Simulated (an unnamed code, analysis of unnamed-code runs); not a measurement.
# Local vibrational mode of the V_K centre (self-trapped hole) in LiF (PBE0 with 0.1 exact exchange)

Aim: the local vibrational mode of the V_K centre (self-trapped hole) in LiF, to be set beside the measurement. Set-up: PBE0 with 0.1 exact exchange, 32-site cell, PBE lattice, 420 eV, k: the zone centre alone, relaxed with the hybrid. The model is a cell of 32 host atoms. The frequencies come from force constants among the defect atom and its neighbours, with the masses of the isotopes named. Exact exchange opens the gap, stiffens bonds and lessens the self-interaction error, at many times the cost.

**The experiment.** Stretch of the F2- molecule: 437 cm⁻¹, by Raman (inelastic light scattering) (quoted in “Dependence of polaron migration barriers on the fraction of Fock exchange in hybrid functionals: A systematic study of Vk centers in alkali halides”, 2023, A. S. Tygesen, J. H. Chang, J. M. García-Lastra, quoting earlier work (1978)).

Calculated with the unnamed code; plane-wave PAW DFT, PBE0 form with 0.1 exact exchange; relaxation of all atoms of a defect supercell.

In doubt: the hybrid run may have settled on a false gap or state (step 2), so the values of those runs are not to be relied on.

## (1) The structure

The cell holds 32 atoms: 16 Li and 16 F. Its edges and angles: a = 7.044 Å, b = 7.044 Å, c = 7.044 Å, α = 109.5°, β = 109.5°, γ = 109.5°. It derives from LiF (space group Fm-3m). Nearest the centre at fractional (0.250, 0.375, 0.375): F18 at 0.99 Å, F27 at 0.99 Å, Li6 at 1.44 Å, Li7 at 1.44 Å, Li3 at 2.49 Å, Li10 at 2.49 Å, Li12 at 2.49 Å, Li1 at 2.49 Å. The cell carries charge +1.

The host's primitive cell comes from a first run (plane-wave PAW DFT, PBE; relaxation of the host's cell and atoms): vectors of 2.876, 2.876 and 2.876 Å. That is 8.41 Å³ an atom, 2.9 % over the diffraction cell's volume. The supercell is built on it.

## (2) Relaxation, charge +1

Every later number rests on the structure around the defect, so the atoms are relaxed at the host's lattice first.

The input, relax/input.yaml:

```yaml
relax:
  f_tol: 0.01
  max_steps: 80
  random_displacement: { amplitude: 0.02, seed: 740 }
crystal:
  lattice:
    - [-4.06712876, 4.06712876, 4.06712876]
    - [4.06712876, -4.06712876, 4.06712876]
    - [4.06712876, 4.06712876, -4.06712876]
  atoms:
    - { symbol: Li, position: [0.0, 0.0, 0.0] }
    - { symbol: Li, position: [0.0, 0.25, 0.75] }
    - { symbol: Li, position: [0.0, 0.5, 0.5] }
    - { symbol: Li, position: [0.0, 0.75, 0.25] }
    - { symbol: Li, position: [0.25, 0.0, 0.75] }
    - { symbol: Li, position: [0.25, 0.25, 0.5] }
    - { symbol: Li, position: [0.25, 0.5, 0.25] }
    - { symbol: Li, position: [0.25, 0.75, 0.0] }
    - { symbol: Li, position: [0.5, 0.0, 0.5] }
    - { symbol: Li, position: [0.5, 0.25, 0.25] }
    - { symbol: Li, position: [0.5, 0.5, 0.0] }
    - { symbol: Li, position: [0.5, 0.75, 0.75] }
    - { symbol: Li, position: [0.75, 0.0, 0.25] }
    - { symbol: Li, position: [0.75, 0.25, 0.0] }
    - { symbol: Li, position: [0.75, 0.5, 0.75] }
    - { symbol: Li, position: [0.75, 0.75, 0.5] }
    - { symbol: F, position: [0.0, 0.0, 0.5] }
    - { symbol: F, position: [0.078089487, 0.289044744, 0.289044744] }
    - { symbol: F, position: [0.0, 0.5, 0.0] }
    - { symbol: F, position: [0.0, 0.75, 0.75] }
    - { symbol: F, position: [0.25, 0.0, 0.25] }
    - { symbol: F, position: [0.25, 0.25, 0.0] }
    - { symbol: F, position: [0.25, 0.5, 0.75] }
    - { symbol: F, position: [0.25, 0.75, 0.5] }
    - { symbol: F, position: [0.5, 0.0, 0.0] }
    - { symbol: F, position: [0.5, 0.25, 0.75] }
    - { symbol: F, position: [0.421910513, 0.460955256, 0.460955256] }
    - { symbol: F, position: [0.5, 0.75, 0.25] }
    - { symbol: F, position: [0.75, 0.0, 0.75] }
    - { symbol: F, position: [0.75, 0.25, 0.5] }
    - { symbol: F, position: [0.75, 0.5, 0.25] }
    - { symbol: F, position: [0.75, 0.75, 0.0] }
total_charge: 1
basis:
  ecutwfc: 420
  xc_grid: 2
hamiltonian:
  xc: { preset: pbe0, exx: 0.1 }
kpoints:
  mp_grid: { grid: [1, 1, 1] }
magnetization:
  spin_polarized: true
  initial_magnetization: 1
  spin_locking: { lock_magnetization: hard }
scf:
  occupations: { method: fermi_dirac, width: 0.01 }
  max_iter: 120
output:
  forces: true
checkpoint:
  write: "../relax.run"
  compress: false
  write_wavefunctions: true
  write_every: 100000
```

Started as:

```console
$ dft run input.yaml --threads 4 --pin off --max-ram 14131MiB --backend cpu --events-out ev --progress --plain --runs-dir out
```

Numbers of over 12 decimals in the logs are rounded to 6 here.

Output:

```text
[... repeated set-up lines and file paths are left out, and long positions are rounded to six places ...]
Engine: dft, aarch64-unknown-linux-gnu
Pseudopotentials: kind: paw
Pseudopotential: Li, paw, valence charge 3, recommended cutoff 420 eV (normal), Li.paw
Pseudopotential: F, paw, valence charge 7, recommended cutoff 420 eV (normal), F.paw
Functional definition: unnamed
  parameter a_1 = 0.1
  exchange = (1 - a_1)*pbe_x + a_1*exact_x
  correlation = pbe_c
Crystal: 32 atoms, lattice volume = 269.106 Å³
Basis set: ecut = 420 eV, 5281 PW (Γ), exchange–correlation on 96×96×96 points (8 copies of the dense FFT grid, shifted against one another)
Bands: 112, of which v1, the nominal top of the filled ones, is band 80 counted from 1 (79 counted from 0)
Symmetry: 1 space group operations
k-points: 1
Non-local potential: Li, projectors of the file, l = 0: 3, l = 1: 2, l = 2: 1
Non-local potential: F, projectors of the file, l = 0: 2, l = 1: 2, l = 2: 1
PAW form: soft (Blöchl's): semilocal exchange-correlation on the pseudo side does not see the compensation charge
PAW frozen core: F, regenerated for the run's functional, and the local potential with it (the file was generated under x = pbe(κ = 0.804, μ = 0.219515), c = pbe(β = 0.066725))
PAW one-centre angular grid: Li, 110 points (default); XC on 64 Gauss nodes
PAW one-centre angular grid: F, 110 points (default); XC on 64 Gauss nodes
Initial density: superposition of atomic densities (chi_scale 0.1, normalization cell, long waves kept (reshape's long-wave potential 0.12 eV rms))
Starting moments: Σ|m| = 1 μB on 32 of 32 sites
Initial wavefunctions: pseudopotential atomic-orbital guess
Functional: x = pbe(κ = 0.804, μ = 0.219515), c = pbe(β = 0.066725), warm-up for x = 0.9 pbe(κ = 0.804, μ = 0.219515) + 0.1 exact, c = pbe(β = 0.066725)
iter 1 solved again at ethr=4.84e-3 eV; its pass at ethr=1.00e-1 eV (dr2=7.70e0 eV) is discarded
SCF iter   1: F=—  HF=-16258.213338 eV  |F-HF|=—  |Δ(HF+E_count)|=         —  Δρ=4.86e-2 (↑2.67e-2 ↓4.86e-2)  dr2=7.78e0  dr2_m=1.00e0  M=1.000 μB ∫|m|=1.039 μB  β_m=0.30  ethr=4.84e-3  ⟨swp⟩=3.0  Hψ=1158  notcnv=0
preconditioner: auto → none  [insulator: Δε(μ)=0.875 eV  Ē_g=18.973 eV  σ=0.010 eV  W_gap=1.00  n_scr=78 (ndim 8)  ℏωp=25.5 eV  f_vac=0.000  D(μ)=0.00/eV (n_scr^D=0)]
SCF iter   2: F=—  HF=-16258.415173 eV  |F-HF|=—  |Δ(HF+E_count)|=   2.02e-1  Δρ=3.86e-2 (↑2.23e-2 ↓3.86e-2)  dr2=6.39e0  dr2_m=3.63e-1  M=1.000 μB ∫|m|=1.049 μB  β_m=0.30  ethr=4.84e-3  ⟨swp⟩=5.0  Hψ=516  notcnv=0  defer=2
SCF iter   3: F=—  HF=-16258.351678 eV  |F-HF|=—  |Δ(HF+E_count)|=   6.35e-2  Δρ=3.60e-2 (↑1.47e-2 ↓3.60e-2)  dr2=3.96e0  dr2_m=6.32e-1  M=1.000 μB ∫|m|=1.061 μB  β_m=0.17  ethr=4.02e-3  ⟨swp⟩=4.0  Hψ=484  notcnv=0  defer=2
SCF iter   4: F=—  HF=-16257.978156 eV  |F-HF|=—  |Δ(HF+E_count)|=   3.74e-1  Δρ=1.96e-2 (↑7.80e-3 ↓1.96e-2)  dr2=9.96e-1  dr2_m=2.27e-1  M=1.000 μB ∫|m|=1.054 μB  β_m=0.40  ethr=2.49e-3  ⟨swp⟩=5.0  Hψ=462  notcnv=0  defer=1
SCF iter   5: F=—  HF=-16258.282786 eV  |F-HF|=—  |Δ(HF+E_count)|=   3.05e-1  Δρ=3.33e-2 (↑3.75e-3 ↓3.33e-2)  dr2=3.22e0  dr2_m=5.95e-1  M=1.000 μB ∫|m|=1.121 μB  β_m=0.30  ethr=6.26e-4  ⟨swp⟩=6.5  Hψ=579  notcnv=0  defer=6  recentre
SCF iter   6: F=—  HF=-16258.026095 eV  |F-HF|=—  |Δ(HF+E_count)|=   2.57e-1  Δρ=1.15e-2 (↑2.94e-3 ↓1.15e-2)  dr2=3.63e-1  dr2_m=6.62e-2  M=1.000 μB ∫|m|=1.064 μB  β_m=0.28  ethr=6.26e-4  ⟨swp⟩=6.5  Hψ=498  notcnv=0  defer=1
SCF iter   7: F=—  HF=-16258.032347 eV  |F-HF|=—  |Δ(HF+E_count)|=   6.25e-3  Δρ=1.06e-2 (↑1.32e-3 ↓1.06e-2)  dr2=2.42e-1  dr2_m=7.29e-2  M=1.000 μB ∫|m|=1.069 μB  β_m=0.31  ethr=2.29e-4  ⟨swp⟩=3.0  Hψ=451  notcnv=0  defer=1
SCF iter   8: F=—  HF=-16258.032445 eV  |F-HF|=—  |Δ(HF+E_count)|=   9.83e-5  Δρ=6.76e-3 (↑7.20e-4 ↓6.76e-3)  dr2=8.82e-2  dr2_m=2.89e-2  M=1.000 μB ∫|m|=1.070 μB  β_m=0.32  ethr=1.52e-4  ⟨swp⟩=2.0  Hψ=448  notcnv=0
SCF iter   9: F=—  HF=-16258.030676 eV  |F-HF|=—  |Δ(HF+E_count)|=   1.77e-3  Δρ=6.22e-3 (↑2.84e-4 ↓6.22e-3)  dr2=8.71e-2  dr2_m=2.41e-2  M=1.000 μB ∫|m|=1.071 μB  β_m=0.39  ethr=5.55e-5  ⟨swp⟩=3.5  Hψ=459  notcnv=0  defer=2
SCF iter  10: F=—  HF=-16258.031513 eV  |F-HF|=—  |Δ(HF+E_count)|=   8.37e-4  Δρ=1.11e-2 (↑2.05e-4 ↓1.11e-2)  dr2=3.38e-1  dr2_m=7.52e-2  M=1.000 μB ∫|m|=1.069 μB  β_m=0.31  ethr=5.48e-5  ⟨swp⟩=3.0  Hψ=454  notcnv=0  recentre
SCF iter  11: F=—  HF=-16258.026923 eV  |F-HF|=—  |Δ(HF+E_count)|=   4.59e-3  Δρ=3.49e-3 (↑1.63e-4 ↓3.49e-3)  dr2=2.20e-2  dr2_m=7.80e-3  M=1.000 μB ∫|m|=1.068 μB  β_m=0.46  ethr=5.48e-5  ⟨swp⟩=2.0  Hψ=448  notcnv=0
SCF iter  12: F=—  HF=-16258.026419 eV  |F-HF|=—  |Δ(HF+E_count)|=   5.05e-4  Δρ=4.27e-3 (↑2.83e-4 ↓4.27e-3)  dr2=4.90e-2  dr2_m=1.12e-2  M=1.000 μB ∫|m|=1.068 μB  β_m=0.35  ethr=1.38e-5  ⟨swp⟩=6.0  Hψ=514  notcnv=0  defer=4
SCF iter  13: F=—  HF=-16258.025630 eV  |F-HF|=—  |Δ(HF+E_count)|=   7.89e-4  Δρ=2.83e-3 (↑1.04e-4 ↓2.83e-3)  dr2=2.08e-2  dr2_m=5.06e-3  M=1.000 μB ∫|m|=1.068 μB  β_m=0.35  ethr=1.38e-5  ⟨swp⟩=3.0  Hψ=446  notcnv=0  defer=2
iter 14 solved again at ethr=8.53e-7 eV; its pass at ethr=1.31e-5 eV (dr2=1.36e-3 eV) is discarded
SCF iter  14: F=—  HF=-16258.025374 eV  |F-HF|=—  |Δ(HF+E_count)|=   2.56e-4  Δρ=8.81e-4 (↑6.79e-5 ↓8.81e-4)  dr2=1.37e-3  dr2_m=5.30e-4  M=1.000 μB ∫|m|=1.068 μB  β_m=0.56  ethr=8.53e-7  ⟨swp⟩=3.0  Hψ=848  notcnv=0  defer=4
SCF iter  15: F=—  HF=-16258.025283 eV  |F-HF|=—  |Δ(HF+E_count)|=   9.15e-5  Δρ=5.20e-4 (↑6.75e-5 ↓5.20e-4)  dr2=7.38e-4  dr2_m=1.63e-4  M=1.000 μB ∫|m|=1.068 μB  β_m=0.47  ethr=8.53e-7  ⟨swp⟩=3.5  Hψ=398  notcnv=0  defer=3
SCF iter  16: F=—  HF=-16258.025273 eV  |F-HF|=—  |Δ(HF+E_count)|=   9.23e-6  Δρ=4.04e-4 (↑2.82e-5 ↓4.04e-4)  dr2=3.98e-4  dr2_m=1.03e-4  M=1.000 μB ∫|m|=1.068 μB  β_m=0.43  ethr=4.64e-7  ⟨swp⟩=3.0  Hψ=406  notcnv=0  defer=2
SCF iter  17: F=—  HF=-16258.025266 eV  |F-HF|=—  |Δ(HF+E_count)|=   7.36e-6  Δρ=1.49e-4 (↑1.54e-5 ↓1.49e-4)  dr2=5.31e-5  dr2_m=1.40e-5  M=1.000 μB ∫|m|=1.068 μB  β_m=0.35  ethr=2.50e-7  ⟨swp⟩=3.0  Hψ=388  notcnv=0  defer=2
SCF iter  18: F=—  HF=-16258.025265 eV  |F-HF|=—  |Δ(HF+E_count)|=   1.31e-6  Δρ=1.07e-4 (↑9.25e-6 ↓1.07e-4)  dr2=2.72e-5  dr2_m=7.22e-6  M=1.000 μB ∫|m|=1.068 μB  β_m=0.40  ethr=3.34e-8  ⟨swp⟩=3.0  Hψ=389  notcnv=0  defer=2
SCF iter  19: F=—  HF=-16258.025264 eV  |F-HF|=—  |Δ(HF+E_count)|=   4.13e-7  Δρ=3.45e-5 (↑5.44e-6 ↓3.45e-5)  dr2=2.93e-6  dr2_m=7.36e-7  M=1.000 μB ∫|m|=1.068 μB  β_m=0.33  ethr=1.71e-8  ⟨swp⟩=3.0  Hψ=388  notcnv=0  defer=2
[...]
SCF iter   6: F=—  HF=-16259.208516 eV  |F-HF|=—  |Δ(HF+E_count)|=  3.64e-12  Δρ=2.14e-8 (↑8.86e-9 ↓2.14e-8)  dr2=7.84e-13  dr2_m=2.36e-13  M=1.000 μB ∫|m|=1.121 μB  β_m=0.42  ethr=1.78e-12 (applied; sched 1.00e-12)  ⟨swp⟩=2.0  Hψ=383  notcnv=0
SCF iter   7: F=—  HF=-16259.208516 eV  |F-HF|=—  |Δ(HF+E_count)|=  3.64e-12  Δρ=1.19e-8 (↑4.98e-9 ↓1.19e-8)  dr2=2.61e-13  dr2_m=7.99e-14  M=1.000 μB ∫|m|=1.121 μB  β_m=0.41  ethr=1.78e-12 (applied; sched 1.00e-12)  ⟨swp⟩=2.0  Hψ=383  notcnv=0
SCF iter   8: F=-16259.208516 eV  HF=-16259.208516 eV  |F-HF|=3.64e-12  |Δ(HF+E_count)|=    0.00e0  Δρ=3.70e-9 (↑2.33e-9 ↓3.70e-9)  dr2=2.43e-14  dr2_m=1.11e-14  M=1.000 μB ∫|m|=1.121 μB  ethr=1.78e-12 (applied; sched 1.00e-12)  ⟨swp⟩=2.0  Hψ=383  notcnv=0
SCF 54 converged in 8 iterations: F = -16259.208516 eV  dr2 = 2.43e-14
  Residual-converged pass: ⟨swp⟩=3.0  Hψ=405  notcnv=0  max |occ|·‖R‖ = 8.8e-9 eV (tolerance 1.0e-8 eV)  dr2=2.64e-14  dr2_m=1.31e-14  dr2_onsite=3.08e-15  max |Δocc| = 1.4e-25
hybrid outer 17: dexx = +3.098e-9 eV, tail = 2.83e-7 eV, Δε = 1.86e-5 eV (about 1.84e-3 eV left of the loop's levels), ΔF = 7.09e-6 eV/Å (tail 1.06e-3)
the filled states extend beyond the cell (their overlap across the Brillouin zone is 0.000, against 0 in a metal and nearly 1 for localised states). With one k-point a hybrid's gap, moments and forces can then be wrong. [...]
this state was not tested for a lower state beside it, because the functional holds exact exchange (a hybrid, or Hartree-Fock), whose exchange loop this test does not read (fock_operator); [...]
relax step   6: F+E_penalty+E_count = -16259.20851638 eV  Δ(F+E_penalty+E_count) = -9.538e-4 eV  max|allowed force component| = 4.911e-3 eV/Å  Δτ_max = 0.0078 Å  (463 SCF iters, accepted)
hybrid SCF converged: 17 outer / 463 inner (+0 warm-up), last move |dexx| = 3.10e-9 eV, tail = 2.83e-7 eV
Magnetization: 1.0000 μB (80.0000 up, 79.0000 down)
Absolute magnetization: 1.1227 μB (∫|ρ↑−ρ↓|, with the PAW one-centre terms)
Spin contamination: 0.0011 ħ² per cell (⟨S²⟩ above its minimum at these occupations)
Per-site moments (μB) at R_I (Å): [(-0.000456846, 0.837687), (-0.000457822, 0.838357), (-0.000457218, 0.837805), [... 29 left out ...]
Free energy (F): -16259.208516 eV
Harris-Foulkes:  -16259.208516 eV  (|F-HF|=3.64e-12)
Internal energy: -16259.208516 eV  (E = F + TS)
E sigma→0 (E₀):  -16259.208516 eV
Fermi energy:    0.123312 (↑ 4.893613, ↓ 0.123292) eV
--- Per-component energies (eV) ---
  E_band       = -2113.534123
  E_kinetic    = 3678.054618
  E_local      = -10376.936977  (includes V_loc(G=0)·N_el)
  E_nonlocal   = 636.293231
  E_hartree    = 3636.370138
  E_xc         = -1324.831011
  E_vxc        = -1698.930098  (∫ρ·V_xc dr)
  E_exx        = -269.771286  (= α·E_x^exact, valence–valence)
  E_paw        = -3409.927672  (= ΣΔE_a)
  E_vpaw       = -1085.248265  (= ΣTr[D̂ρ^β])
  E_aug_tail   = 0.035661  (compensation charges beyond the density's cutoff)
  E_ewald      = -8828.310836
  E_core_change = -0.184384  (= ΣΔE_core)
  E_smearing   = -0.000000  (= −TS)
  E_closure    = 0.000000  (closes the sum)
  E_deformation_potential = 15.115856  (in the stress; not in F)
  Σ components = -16259.208516   (vs F -16259.208516, Δ=0.00e0)
--- Forces (eV/Å), atoms counted from 1 ---
  atom   1  Li     0.00414975     0.00351799    -0.00088901
  atom   2  Li     0.00013976     0.00294107    -0.00060905
  atom   3  Li    -0.00420423     0.00281379     0.00032264
  atom   4  Li    -0.00034886     0.00328062    -0.00034051
  atom   5  Li    -0.00117795     0.00217413     0.00423417
  atom   6  Li    -0.00047309    -0.00097982     0.00009417
  atom   7  Li     0.00129150     0.00491124    -0.00124318
  atom   8  Li     0.00028586     0.00009697    -0.00234728
  atom   9  Li     0.00248986    -0.00373927    -0.00058195
  atom  10  Li     0.00233533    -0.00309167     0.00011526
  atom  11  Li    -0.00238247    -0.00324188     0.00056810
  atom  12  Li    -0.00214393    -0.00330530     0.00066261
  atom  13  Li    -0.00093127    -0.00287499     0.00193670
  atom  14  Li    -0.00010053     0.00112111     0.00243620
  atom  15  Li     0.00102665    -0.00411273    -0.00317797
  atom  16  Li     0.00027901     0.00084798     0.00060697
  atom  17  F      0.00055336    -0.00475840     0.00133922
  atom  18  F     -0.00008384    -0.00341591     0.00056584
  atom  19  F     -0.00042143    -0.00176136     0.00090178
  atom  20  F      0.00019649    -0.00391710     0.00175508
  atom  21  F     -0.00173517     0.00210435     0.00347468
  atom  22  F     -0.00133481    -0.00348590    -0.00195922
  atom  23  F      0.00178924     0.00153962     0.00292810
  atom  24  F      0.00135256    -0.00327646    -0.00213436
  atom  25  F      0.00020244     0.00353345    -0.00296725
  atom  26  F      0.00023446     0.00206409    -0.00104039
  atom  27  F     -0.00033859     0.00237109    -0.00145810
  atom  28  F     -0.00036459     0.00389694    -0.00208263
  atom  29  F     -0.00018198    -0.00083514    -0.00201621
  atom  30  F      0.00080219     0.00368827     0.00189673
  atom  31  F     -0.00001039    -0.00128610    -0.00251524
  atom  32  F     -0.00089656     0.00318044     0.00153213
  max |Σ_I F_I| component: 8.05e-6 eV/Å
--- Band table (eV) ---
  k-point 0 ↑: bands = ["-41.7747", "-41.7251", "-41.7248", "-41.7245", [... 93 left out ...] "16.8133", "16.8142", "16.8150", "16.8196"]
  k-point 0 ↓: bands = ["-41.7762", "-41.7267", "-41.7265", "-41.7262", [... 93 left out ...] "16.8447", "16.8465", "16.8477", "16.8504"]
  guard bands above this table: 11 of the run's 112 bands. The solve was not asked for them (output.publish_guard_bands: true or output.eigenvalues: true publishes all)
--- Relaxed structure (6 steps of the walk, 6 accepted, 0 SCFs on fresh bases) ---
  F+E_penalty+E_count = -16259.20851638 eV   max|allowed force component| = 4.911e-3 eV/Å
  atoms:
    - { symbol: Li, position: [1.365283396503349e-5, 8.827987774274592e-5, -0.000434] }
    - { symbol: Li, position: [6.462288645786574e-5, 0.250218, 0.749713] }
    - { symbol: Li, position: [4.002643705064689e-5, 0.500340, 0.499855] }
    - { symbol: Li, position: [5.9095560893007715e-5, 0.750260, 0.249744] }
    - { symbol: Li, position: [0.249886, 2.973234668554592e-5, 0.749804] }
    - { symbol: Li, position: [0.250423, 0.250312, 0.500024] }
    - { symbol: Li, position: [0.249964, 0.500194, 0.249607] }
    - { symbol: Li, position: [0.250483, 0.750409, -2.4987167247275677e-5] }
    - { symbol: Li, position: [0.500673, 0.000225, 0.500168] }
    - { symbol: Li, position: [0.500623, 0.250236, 0.250159] }
    - { symbol: Li, position: [0.500647, 0.500402, 0.000321] }
    - { symbol: Li, position: [0.500615, 0.750349, 0.750282] }
    - { symbol: Li, position: [0.750578, 0.000307, 0.250235] }
    - { symbol: Li, position: [0.750135, 0.250113, -6.644017229998078e-5] }
    - { symbol: Li, position: [0.750844, 0.500436, 0.750237] }
    - { symbol: Li, position: [0.750213, 0.750169, 0.499919] }
    - { symbol: F, position: [0.000419, 0.000182, 0.500144] }
    - { symbol: F, position: [0.000389, 0.250231, 0.250079] }
    - { symbol: F, position: [0.000345, 0.500219, 2.4237566167456537e-5] }
    - { symbol: F, position: [0.000421, 0.750188, 0.750119] }
    - { symbol: F, position: [0.250102, 0.000155, 0.249912] }
    - { symbol: F, position: [0.250569, 0.250405, 0.000160] }
    - { symbol: F, position: [0.250127, 0.500098, 0.749863] }
    - { symbol: F, position: [0.250570, 0.750318, 0.500060] }
    - { symbol: F, position: [0.500287, 0.000365, -0.000176] }
    - { symbol: F, position: [0.500323, 0.250313, 0.749900] }
    - { symbol: F, position: [0.500359, 0.500334, 0.499918] }
    - { symbol: F, position: [0.500277, 0.750356, 0.249825] }
    - { symbol: F, position: [0.750522, 0.000352, 0.750012] }
    - { symbol: F, position: [0.750099, 0.250117, 0.499780] }
    - { symbol: F, position: [0.750522, 0.500418, 0.250071] }
    - { symbol: F, position: [0.750111, 0.750222, -0.000112] }
```

The job ended after 10 min (4 threads of Arm Neoverse V1, shared host; peak memory 0.7 GiB; 39 min of CPU time).

[end of part 1 of 2]

[Logs are printed without paths, hosts, clocks, repeated set-up lines and the standing remarks that a program may print on its own settings, such as how far it seeks lower states.]

[Hosts, paths, dates, database ids (printed as entryN), source tags and the programs' standing remarks are cut or masked in the printed files.]

[For some hosts the program warned that the k-mesh of the response run may be too coarse for force constants and the static dielectric constant; such warnings are not shown here.]
